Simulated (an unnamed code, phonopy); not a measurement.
Entries from a set of simulations; values are calculated unless marked as measured.

**Quasi-harmonic thermodynamics of KF (Carobbiite, Fm-3m)**

It takes space group Fm-3m (No. 225, cubic). Conventional cell: a = 5.318 Å, b = 5.318 Å, c = 5.318 Å, α = 90.00°, β = 90.00°, γ = 90.00°. Nearest to K lie 6 F at 2.66 Å. Nearest to F lie 6 K at 2.66 Å. Farther neighbours and most contacts between anions are not listed.

| Property | Result |
| --- | --- |
| method | DFT r2SCAN, scalar-relativistic, plane waves, PAW |
| program | unnamed code and phonopy 4.10.0 |
| settings of one run | cutoff 580 eV, 8×8×8 k-mesh, fixed occupations, highest temperature 800 K, menu sort level, 4×4×4 q-mesh |
| cost | 4 runs, 65 min in all on 4 threads of Arm Neoverse V1, shared host (the runs of this entry) |
| notes | The program’s warnings: thermal expansion settings. Between 298.15 and 800 K the bulk modulus falls by 56 % and the Grüneisen parameter grows; in this range the quasi-harmonic approximation, which lacks anharmonicity at fixed volume, tends to overshoot. |
| settings of these figures | r2SCAN, 580 eV, k 8×8×8, q 4×4×4 |
| volume expansion coefficient at 298 K | 112.3 1e-6/K |
| C_P at 298 K | 24.95 J/mol-atom/K |
| entropy at 298 K | 34.12 J/mol-atom/K |
| isothermal bulk modulus at 298 K | 28.90 GPa |
| Grüneisen parameter at 298 K | 1.605 |
| volume at 298 K | 19.44 Å³/atom |
| principal linear expansion coefficients at 298 K | 37.43, 37.43, 37.43 1e-6/K |

Near room temperature KF (Carobbiite) expands by 112 × 10⁻⁶/K in volume by r2SCAN, with C_P = 24.9 J/(mol K) per mole of atoms and B_T = 28.9 GPa. At some temperatures (first at 800 K) the program's own estimate of the fit error is large against the linear coefficients, so those rows are unreliable.

[Hosts, paths, dates, database ids (printed as entryN), source tags and the programs' standing remarks are cut or masked in the printed files.]

[A step with changed settings may run another functional than the one named; its input shows which.]
